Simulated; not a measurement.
```
BN (F-43m): thermal expansion from first principles
1.0
     0.00000    1.78993    1.78993
     1.78993    0.00000    1.78993
     1.78993    1.78993    0.00000
B N
1 1
Direct
  0.00000 0.00000 0.00000
  0.75000 0.75000 0.75000
# method: DFT LDA, scalar-relativistic, plane waves, PAW; PAW set soft_1
# program: unnamed code
# settings of one run: cutoff 487.2 eV, 12×12×12 k-mesh, fixed occupations, search for lower states off, highest temperature 1200 K, 4×4×4 q-mesh, PAW set soft 1
# cost: 5 runs, 93 s in all on 8 threads of Arm Neoverse V1, shared host (the runs of this entry)
# notes: The program’s warnings: phonon interpolation lacks quadrupole term and thermal expansion settings.
# settings of these figures: LDA, 487.2 eV, k 12×12×12, q 4×4×4
# volume expansion coefficient at 298 K: 4.951 1e-6/K
# C_P at 298 K: 7.966 J/mol-atom/K
# entropy at 298 K: 3.325 J/mol-atom/K
# isothermal bulk modulus at 298 K: 390.6 GPa
# Grüneisen parameter at 298 K: 0.8499
# volume at 298 K: 5.806 Å³/atom
# principal linear expansion coefficients at 298 K: 1.65, 1.65, 1.65 1e-6/K
```

[Logs are printed without paths, hosts, clocks, repeated set-up lines and the standing remarks that a program may print on its own settings, such as how far it seeks lower states.]

[Hosts, paths, dates, database ids (printed as entryN), source tags and the programs' standing remarks are cut or masked in the printed files.]

[A step with changed settings may run another functional than the one named; its input shows which.]
